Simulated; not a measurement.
BaHg (Pm-3m), space group Pm-3m: resistivity against temperature.

Level of theory: DFT PBEsol, scalar-relativistic, plane waves, PAW; PAW set soft_1. Settings: cutoff 420 eV, 6×6×6 k-mesh, Methfessel-Paxton occupations, smearing width 0.2 eV, 8×8×8 scattering mesh, 2×2×2 q-mesh, PAW set soft 1. The resistivity is not converged: the component that moves most changes by 37 % between the two finest meshes at 300 K. No spin–orbit coupling, which matters for Hg.

Phonon-limited, linearised Boltzmann equation on a 8x8x8 mesh. The resistivity, along x by temperature:

```
temperature (K)  resistivity, along x (μΩ cm)
             20                         0.384
             50                          2.67
             77                          4.79
            100                          6.51
            150                          10.1
            200                          13.7
            300                          20.8
            400                          27.9
            600                          42.3
            800                          57.0
```

Question: Read off the main features.

Above the Debye range the phonon population grows as T, and so does the scattering: the resistivity is close to linear in T. The resistivity, along x is 20.8 μΩ cm at 300 K, going as T^1.0 above 200 K.

The run (DFPT phonons and electron-phonon coupling, PBEsol, BaHg, 2 atoms, k-mesh 6×6×6, cutoff 420 eV, q-mesh 2×2×2, dense mesh 8×8×8) took 32 s on 4 threads of Arm Neoverse V2, shared host.

[Logs are printed without paths, hosts, clocks, repeated set-up lines and the standing remarks that a program may print on its own settings, such as how far it seeks lower states.]

[Hosts, paths, dates, database ids (printed as entryN), source tags and the programs' standing remarks are cut or masked in the printed files.]
